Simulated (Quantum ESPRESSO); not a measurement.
# Bands by layer and vacuum level of bilayer T-CdCl2, part 3 of 5

Aim: the bands that angle-resolved photoemission would see on bilayer T-CdCl2, and the vacuum level. Spin–orbit coupling is left out of the bands unless a step names it.

Quantum ESPRESSO 7.5; DFT, PBEsol, plane waves, ultrasoft GBRV pseudopotentials, scalar-relativistic.

So far, gap on the k-mesh (eV): step 2 (the crystal that the slab is cut from) 3.25.

## Step 4: Self-consistent run

The self-consistent run comes first.

File scf.in:

```
&control
  calculation = 'scf'
  prefix = 'pes'
  outdir = './tmp'
  pseudo_dir = './pp'
  tprnfor = .true.
/
&system
  ibrav = 0
  nat = 6
  ntyp = 2
  ecutwfc = 40.0
  ecutrho = 200.0
  occupations = 'smearing'
  nbnd = 36
  smearing = 'fd'
  degauss = 0.00147
/
&electrons
  conv_thr = 3.6e-08
  mixing_beta = 0.3
  electron_maxstep = 120
  mixing_mode = 'local-TF'
/
ATOMIC_SPECIES
Cl 35.4500 cl_pbesol_v1.4.uspp.F.UPF
Cd 112.4140 cd_pbesol_v1.uspp.F.UPF
CELL_PARAMETERS angstrom
 3.850000200 0.000000000 0.000000000
 -1.925000100 3.334196430 0.000000000
 0.000000000 0.000000000 23.729999860
ATOMIC_POSITIONS crystal
Cl 0.000000000 0.000000000 0.682058220
Cd 0.333333330 0.666666670 0.622348190
Cl 0.666666670 0.333333330 0.563100760
Cl 0.333333330 0.666666670 0.436899240
Cd 0.666666670 0.333333330 0.377651810
Cl 0.000000000 0.000000000 0.317941780
K_POINTS automatic
12 12 1 0 0 0
```

The run is started by

```
$ OMP_NUM_THREADS=1 mpirun -n 4 pw.x -nk 4 -in scf.in > scf.out
```

Log:

```text
[banner, memory and clock lines left out]
Program PWSCF v.7.5 starts

          URL

     Message from routine setup:
     using ibrav=0 with symmetry is DISCOURAGED, use correct ibrav instead

     G-vector sticks info

     bravais-lattice index     =            0
     lattice parameter (alat)  =       7.2754  a.u.
     unit-cell volume          =    2055.6363 (a.u.)^3
     number of atoms/cell      =            6
     number of atomic types    =            2
     number of electrons       =        52.00
     number of Kohn-Sham states=           36
     kinetic-energy cutoff     =      40.0000  Ry
     charge density cutoff     =     200.0000  Ry
     scf convergence threshold =      3.6E-08
     mixing beta               =       0.3000
     number of iterations used =            8  local-TF  mixing
     Exchange-correlation= SLA  PW   PSX  PSC
                           (   1   4  10   8   0   0   0)

     celldm(1)=   7.275446  celldm(2)=   0.000000  celldm(3)=   0.000000
     celldm(4)=   0.000000  celldm(5)=   0.000000  celldm(6)=   0.000000

     crystal axes: (cart. coord. in units of alat)
               a(1) = (   1.000000   0.000000   0.000000 )
               a(2) = (  -0.500000   0.866025   0.000000 )
               a(3) = (   0.000000   0.000000   6.163636 )

     reciprocal axes: (cart. coord. in units 2 pi/alat)
               b(1) = (  1.000000  0.577351 -0.000000 )
               b(2) = (  0.000000  1.154701  0.000000 )
               b(3) = (  0.000000 -0.000000  0.162242 )

     PseudoPot. # 1 for Cl read from file:
     ./pp/cl_pbesol_v1.4.uspp.F.UPF
     Pseudo is Ultrasoft + core correction, Zval =  7.0
     Generated by new atomic code, or converted to UPF format
     Using radial grid of  909 points,  6 beta functions with:
                l(1) =   0
                l(2) =   0
                l(3) =   1
                l(4) =   1
                l(5) =   2
                l(6) =   2
     Q(r) pseudized with  8 coefficients,  rinner =    1.300   1.300   1.300
                                                       1.300   1.300

     PseudoPot. # 2 for Cd read from file:
     ./pp/cd_pbesol_v1.uspp.F.UPF
     Pseudo is Ultrasoft + core correction, Zval = 12.0
     Generated by new atomic code, or converted to UPF format
     Using radial grid of  889 points,  6 beta functions with:
                l(1) =   0
                l(2) =   0
                l(3) =   1
                l(4) =   1
                l(5) =   2
                l(6) =   2
     Q(r) pseudized with  6 coefficients,  rinner =    1.000   1.000   1.000
                                                       1.000   1.000

     atomic species   valence    mass     pseudopotential
     Cl                7.00    35.45000     Cl( 1.00)
     Cd               12.00   112.41400     Cd( 1.00)

     12 Sym. Ops., with inversion, found

   Cartesian axes

     site n.     atom                  positions (alat units)
         1        Cl     tau(   1) = (   0.0000000   0.0000000   4.2039586  )
         2        Cd     tau(   2) = (  -0.0000000   0.5773500   3.8359277  )
         3        Cl     tau(   3) = (   0.5000000   0.2886750   3.4707481  )
         4        Cl     tau(   4) = (  -0.0000000   0.5773500   2.6928879  )
         5        Cd     tau(   5) = (   0.5000000   0.2886750   2.3277083  )
         6        Cl     tau(   6) = (   0.0000000   0.0000000   1.9596774  )

     number of k points=    19  Fermi-Dirac smearing, width (Ry)=  0.0015
                       cart. coord. in units 2pi/alat
        k(    1) = (   0.0000000   0.0000000   0.0000000), wk =   0.0138889
        k(    2) = (   0.0000000   0.0962251   0.0000000), wk =   0.0833333
        k(    3) = (   0.0000000   0.1924502   0.0000000), wk =   0.0833333
        k(    4) = (   0.0000000   0.2886753   0.0000000), wk =   0.0833333
        k(    5) = (   0.0000000   0.3849004   0.0000000), wk =   0.0833333
        k(    6) = (   0.0000000   0.4811254   0.0000000), wk =   0.0833333
        k(    7) = (   0.0000000  -0.5773505   0.0000000), wk =   0.0416667
        k(    8) = (   0.0833333   0.1443376   0.0000000), wk =   0.0833333
        k(    9) = (   0.0833333   0.2405627   0.0000000), wk =   0.1666667
        k(   10) = (   0.0833333   0.3367878   0.0000000), wk =   0.1666667
        k(   11) = (   0.0833333   0.4330129   0.0000000), wk =   0.1666667
        k(   12) = (   0.0833333   0.5292380   0.0000000), wk =   0.1666667
        k(   13) = (   0.1666667   0.2886753   0.0000000), wk =   0.0833333
        k(   14) = (   0.1666667   0.3849004   0.0000000), wk =   0.1666667
        k(   15) = (   0.1666667   0.4811254   0.0000000), wk =   0.1666667
        k(   16) = (   0.1666667   0.5773505   0.0000000), wk =   0.0833333
        k(   17) = (   0.2500000   0.4330129   0.0000000), wk =   0.0833333
        k(   18) = (   0.2500000   0.5292380   0.0000000), wk =   0.1666667
        k(   19) = (   0.3333333   0.5773505   0.0000000), wk =   0.0277778

     Dense  grid:    98349 G-vectors     FFT dimensions: (  36,  36, 216)

     Smooth grid:    70423 G-vectors     FFT dimensions: (  30,  30, 192)

     Check: negative core charge=   -0.000001

     Initial potential from superposition of free atoms

     starting charge      50.9999, renormalised to      52.0000

     negative rho (up, down):  1.090E-01 0.000E+00
     Starting wfcs are   34 randomized atomic wfcs +    2 random wfcs

     per-process dynamical memory:   102.0 Mb

     Self-consistent Calculation

     iteration #  1     ecut=    40.00 Ry     beta= 0.30
     Davidson diagonalization with overlap
     ethr =  1.00E-02,  avg # of iterations =  6.3

     Threshold (ethr) on eigenvalues was too large:
     Diagonalizing with lowered threshold

     Davidson diagonalization with overlap
     ethr =  1.43E-04,  avg # of iterations =  8.3

     negative rho (up, down):  1.081E-01 0.000E+00

     total energy              =    -362.27225527 Ry
     estimated scf accuracy    <       0.07783150 Ry

     iteration #  2     ecut=    40.00 Ry     beta= 0.30
     Davidson diagonalization with overlap
     ethr =  1.50E-04,  avg # of iterations =  1.0

     negative rho (up, down):  1.059E-01 0.000E+00

     total energy              =    -362.25103895 Ry
     estimated scf accuracy    <       0.04908113 Ry

     iteration #  3     ecut=    40.00 Ry     beta= 0.30
     Davidson diagonalization with overlap
     ethr =  9.44E-05,  avg # of iterations =  2.0

     negative rho (up, down):  1.061E-01 0.000E+00

     total energy              =    -362.25838449 Ry
[...]
total energy              =    -362.25814369 Ry
     estimated scf accuracy    <       0.00008515 Ry

     iteration #  7     ecut=    40.00 Ry     beta= 0.30
     Davidson diagonalization with overlap
     ethr =  1.64E-07,  avg # of iterations =  2.0

     negative rho (up, down):  1.083E-01 0.000E+00

     total energy              =    -362.25815035 Ry
     estimated scf accuracy    <       0.00003153 Ry

     iteration #  8     ecut=    40.00 Ry     beta= 0.30
     Davidson diagonalization with overlap
     ethr =  6.06E-08,  avg # of iterations =  2.0

     negative rho (up, down):  1.063E-01 0.000E+00

     total energy              =    -362.25812144 Ry
     estimated scf accuracy    <       0.00002627 Ry

     iteration #  9     ecut=    40.00 Ry     beta= 0.30
     Davidson diagonalization with overlap
     ethr =  5.05E-08,  avg # of iterations =  7.1

     negative rho (up, down):  1.058E-01 0.000E+00

     total energy              =    -362.25812525 Ry
     estimated scf accuracy    <       0.00001267 Ry

     iteration # 10     ecut=    40.00 Ry     beta= 0.30
     Davidson diagonalization with overlap
     ethr =  2.44E-08,  avg # of iterations =  2.1

     negative rho (up, down):  1.057E-01 0.000E+00

     total energy              =    -362.25812277 Ry
     estimated scf accuracy    <       0.00000572 Ry

     iteration # 11     ecut=    40.00 Ry     beta= 0.30
     Davidson diagonalization with overlap
     ethr =  1.10E-08,  avg # of iterations =  2.0

     negative rho (up, down):  1.057E-01 0.000E+00

     total energy              =    -362.25812415 Ry
     estimated scf accuracy    <       0.00000050 Ry

     iteration # 12     ecut=    40.00 Ry     beta= 0.30
     Davidson diagonalization with overlap
     ethr =  9.54E-10,  avg # of iterations =  4.0

     negative rho (up, down):  1.057E-01 0.000E+00

     total energy              =    -362.25812428 Ry
     estimated scf accuracy    <       0.00000007 Ry

     iteration # 13     ecut=    40.00 Ry     beta= 0.30
     Davidson diagonalization with overlap
     ethr =  1.35E-10,  avg # of iterations =  4.1

     negative rho (up, down):  1.057E-01 0.000E+00

     total energy              =    -362.25812424 Ry
     estimated scf accuracy    <       0.00000004 Ry

     iteration # 14     ecut=    40.00 Ry     beta= 0.30
     Davidson diagonalization with overlap
     ethr =  8.06E-11,  avg # of iterations =  2.0

     negative rho (up, down):  1.057E-01 0.000E+00

     End of self-consistent calculation

          k = 0.0000 0.0000 0.0000 (  8833 PWs)   bands (ev):

   -16.3014 -16.2158 -15.6933 -15.6043  -9.0585  -9.0585  -9.0566  -9.0566
    -8.8627  -8.8300  -8.5971  -8.5971  -8.5969  -8.5969  -5.4361  -5.1543
    -3.5581  -3.3138  -3.3138  -3.2506  -3.2506  -3.0128  -2.6815  -2.6815
    -2.6312  -2.6312   1.0870   1.6297   3.4307   3.4592   4.7722   5.0711
     5.8142   6.3850   6.3850   6.5350

          k = 0.0000 0.0962 0.0000 (  8823 PWs)   bands (ev):

   -16.2706 -16.1865 -15.6903 -15.6048  -9.0438  -9.0417  -9.0370  -9.0346
    -8.8432  -8.8125  -8.6048  -8.6046  -8.5988  -8.5984  -5.4428  -5.2071
    -3.5986  -3.4598  -3.3775  -3.3726  -3.3050  -2.9930  -2.8232  -2.7760
    -2.6937  -2.6367   1.3097   1.7809   3.6702   3.7045   4.8529   5.1260
     5.7905   6.1466   6.2961   6.5016

          k = 0.0000 0.1925 0.0000 (  8795 PWs)   bands (ev):

   -16.1843 -16.1046 -15.6823 -15.6069  -9.0071  -9.0046  -8.9815  -8.9680
    -8.7890  -8.7643  -8.6252  -8.6247  -8.5980  -8.5974  -5.4754  -5.3654
    -3.9710  -3.7979  -3.5362  -3.4599  -3.3761  -3.2545  -3.1450  -2.8382
    -2.7179  -2.6453   1.8118   2.1068   4.1643   4.2820   5.0550   5.2571
     5.5301   5.9831   6.2551   6.7953

          k = 0.0000 0.2887 0.0000 (  8791 PWs)   bands (ev):

   -16.0596 -15.9876 -15.6722 -15.6123  -8.9689  -8.9660  -8.9088  -8.8863
    -8.7068  -8.6904  -8.6481  -8.6428  -8.5800  -8.5794  -5.6006  -5.5625
    -4.4611  -4.2531  -3.7622  -3.7081  -3.6785  -3.4502  -3.2092  -2.7778
    -2.7387  -2.6484   2.2468   2.3318   4.2585   4.6283   5.4857   5.6361
     5.8078   6.1954   6.5694   7.1018

          k = 0.0000 0.3849 0.0000 (  8755 PWs)   bands (ev):

[...]
6.4459   6.6623   6.9706   7.1190

          k = 0.0000 0.4811 0.0000 (  8766 PWs)   bands (ev):

[...]
6.9859   7.0142   7.0479   7.1429

          k = 0.0000-0.5774 0.0000 (  8792 PWs)   bands (ev):

[...]
6.8685   7.0109   7.0994   7.3298

          k = 0.0833 0.1443 0.0000 (  8809 PWs)   bands (ev):

[...]
5.5559   6.0339   6.1423   6.7067

          k = 0.0833 0.2406 0.0000 (  8791 PWs)   bands (ev):

[...]
5.5677   6.0152   6.3432   6.9224

          k = 0.0833 0.3368 0.0000 (  8781 PWs)   bands (ev):

[...]
6.0928   6.4118   6.5621   7.0552

          k = 0.0833 0.4330 0.0000 (  8770 PWs)   bands (ev):

[...]
6.5369   6.8500   6.9264   7.0080

          k = 0.0833 0.5292 0.0000 (  8781 PWs)   bands (ev):

[...]
6.8940   7.0245   7.1012   7.1747

          k = 0.1667 0.2887 0.0000 (  8787 PWs)   bands (ev):

[...]
5.9613   6.1777   6.4809   6.9665

          k = 0.1667 0.3849 0.0000 (  8788 PWs)   bands (ev):

[...]
6.4613   6.5822   6.7293   7.0641

          k = 0.1667 0.4811 0.0000 (  8781 PWs)   bands (ev):

[...]
6.6114   6.9869   7.1427   7.1824

          k = 0.1667 0.5774 0.0000 (  8772 PWs)   bands (ev):

[...]
6.6077   7.0924   7.2002   7.3698

          k = 0.2500 0.4330 0.0000 (  8757 PWs)   bands (ev):

[...]
6.7460   6.7817   7.1377   7.3045

          k = 0.2500 0.5292 0.0000 (  8752 PWs)   bands (ev):

   -15.7223 -15.6940 -15.6464 -15.6445  -8.8342  -8.8260  -8.7586  -8.7549
    -8.6156  -8.5997  -8.5715  -8.5659  -8.5215  -8.5126  -6.0179  -5.9445
    -5.0074  -4.8859  -4.6606  -4.6300  -4.2972  -4.0969  -3.0779  -2.9532
    -2.8529  -2.7600   2.6453   2.7394   5.4445   5.6238   5.9475   6.2484
     6.7671   7.0534   7.3229   7.5378

          k = 0.3333 0.5774 0.0000 (  8757 PWs)   bands (ev):

   -15.6947 -15.6947 -15.6404 -15.6404  -8.7748  -8.7636  -8.7609  -8.7609
    -8.5888  -8.5888  -8.5879  -8.5877  -8.5469  -8.5469  -5.9986  -5.9986
    -4.8425  -4.7830  -4.7830  -4.6881  -4.3905  -4.3904  -2.9909  -2.9208
    -2.9208  -2.8352   2.7601   2.7601   5.6863   5.8696   5.8696   6.1338
     7.0114   7.0116   7.2698   7.7019

     the Fermi energy is    -1.2493 ev

!    total energy              =    -362.25812424 Ry
     estimated scf accuracy    <       0.00000001 Ry
     smearing contrib. (-TS)   =       0.00000000 Ry
     internal energy E=F+TS    =    -362.25812424 Ry

     The total energy is F=E-TS. E is the sum of the following terms:
     one-electron contribution =   -1757.61838123 Ry
     hartree contribution      =     901.24297593 Ry
     xc contribution           =    -115.56763339 Ry
     ewald contribution        =     609.68491446 Ry

     convergence has been achieved in  14 iterations

     negative rho (up, down):  1.057E-01 0.000E+00

     Forces acting on atoms (cartesian axes, Ry/au):

     atom    1 type  1   force =     0.00000000   -0.00000000    0.00050229
     atom    2 type  2   force =    -0.00000000    0.00000000    0.00153799
     atom    3 type  1   force =     0.00000000   -0.00000000   -0.00038496
     atom    4 type  1   force =    -0.00000000    0.00000000    0.00038496
     atom    5 type  2   force =     0.00000000    0.00000000   -0.00153799
     atom    6 type  1   force =     0.00000000   -0.00000000   -0.00050229

     Total force =     0.002352     Total SCF correction =     0.000439
     SCF correction compared to forces is large: reduce conv_thr to get better values

     XML data file, charge density, pseudopotentials, collected wavefunctions

                                        0.00s GPU  (     355 calls)
```

Elapsed: 28 s, on 4 MPI ranks of AMD EPYC 9R45, shared host; 1.8 min of CPU time.

Numbers from this step:

| Quantity | Value |
| --- | --- |
| free energy | -4928.7729 eV |
| Fermi energy | -1.249 eV |

## Step 5: Planar potential and vacuum level

pp.x writes the bare plus Hartree potential and average.x takes its planar mean, whose flat part in the vacuum is the vacuum level.

File pp.in:

```
&inputpp
  prefix = 'pes'
  outdir = './tmp'
  filplot = 'v.dat'
  plot_num = 11
/
```

File average.in:

```
1
v.dat
1.0
400
3
3.779
```

The run is started by

```
$ OMP_NUM_THREADS=1 pp.x -in pp.in > pp.out
$ OMP_NUM_THREADS=1 average.x < average.in > average.out
```

Log:

```text
[banner, memory and clock lines left out]
Program POST-PROC v.7.5 starts

          URL

     ./tmp/pes.save/

     IMPORTANT: XC functional enforced from input :
     Exchange-correlation= PBESOL
                           (   1   4  10   8   0   0   0)
     Any further DFT definition will be discarded
     Please, verify this is what you really want

     G-vector sticks info

     Check: negative core charge=   -0.000001

     negative rho (up, down):  1.057E-01 0.000E+00

     Calling punch_plot, plot_num =  11
     Writing data to file  v.dat
     Message from routine chdens:
     namelist plot not found or invalid, exiting
```

The job ended after 3.1 s (1 MPI rank).

Numbers from this step:

- ionisation potential, upper face: 7.940 eV
- upper vacuum level less the lowest empty level (Kohn–Sham affinity): 4.222 eV
- ionisation potential, lower face: 7.940 eV

From the valence-band maximum. Table of planar mean, electrostatic potential by z:

```
z (Å)  planar mean, electrostatic potential (eV)
  0.0                                       7.94
  0.5                                       7.94
  1.0                                       7.94
  1.5                                       7.94
  2.0                                       7.94
  2.5                                       7.94
  3.0                                       7.94
  3.5                                       7.94
  4.0                                       7.94
  4.5                                       7.94
  5.0                                       7.93
  5.5                                       7.90
  6.0                                       7.75
  6.5                                       6.87
  7.0                                       2.26
  7.5                                      -7.20
  8.0                                      -2.68
  8.5                                      -2.66
  9.0                                      -4.61
  9.5                                      -2.28
 10.0                                      -4.00
 10.5                                      -6.39
 11.0                                       3.63
 11.5                                       7.08
 12.0                                       7.44
 12.5                                       5.92
 13.0                                      -1.77
 13.5                                      -7.04
 14.0                                      -1.59
 14.5                                      -3.84
 15.0                                      -4.00
 15.5                                      -1.45
 16.0                                      -6.50
 16.5                                      -2.83
 17.0                                       5.61
 17.5                                       7.52
 18.0                                       7.86
 18.5                                       7.93
 19.0                                       7.94
 19.5                                       7.94
 20.0                                       7.94
 20.5                                       7.94
 21.0                                       7.94
 21.5                                       7.94
 22.0                                       7.94
 22.5                                       7.94
 23.0                                       7.94
 23.5                                       7.94
```

(Part 3 of 5 ends here.)

[Logs are printed without paths, hosts, clocks, repeated set-up lines and the standing remarks that a program may print on its own settings, such as how far it seeks lower states.]

[Hosts, paths, dates, database ids (printed as entryN), source tags and the programs' standing remarks are cut or masked in the printed files.]

[Maps of the electrostatic potential energy from the unnamed code leave out the sawtooth potential of an applied field or a dipole correction, so their vacuum need not be flat; work functions include it.]
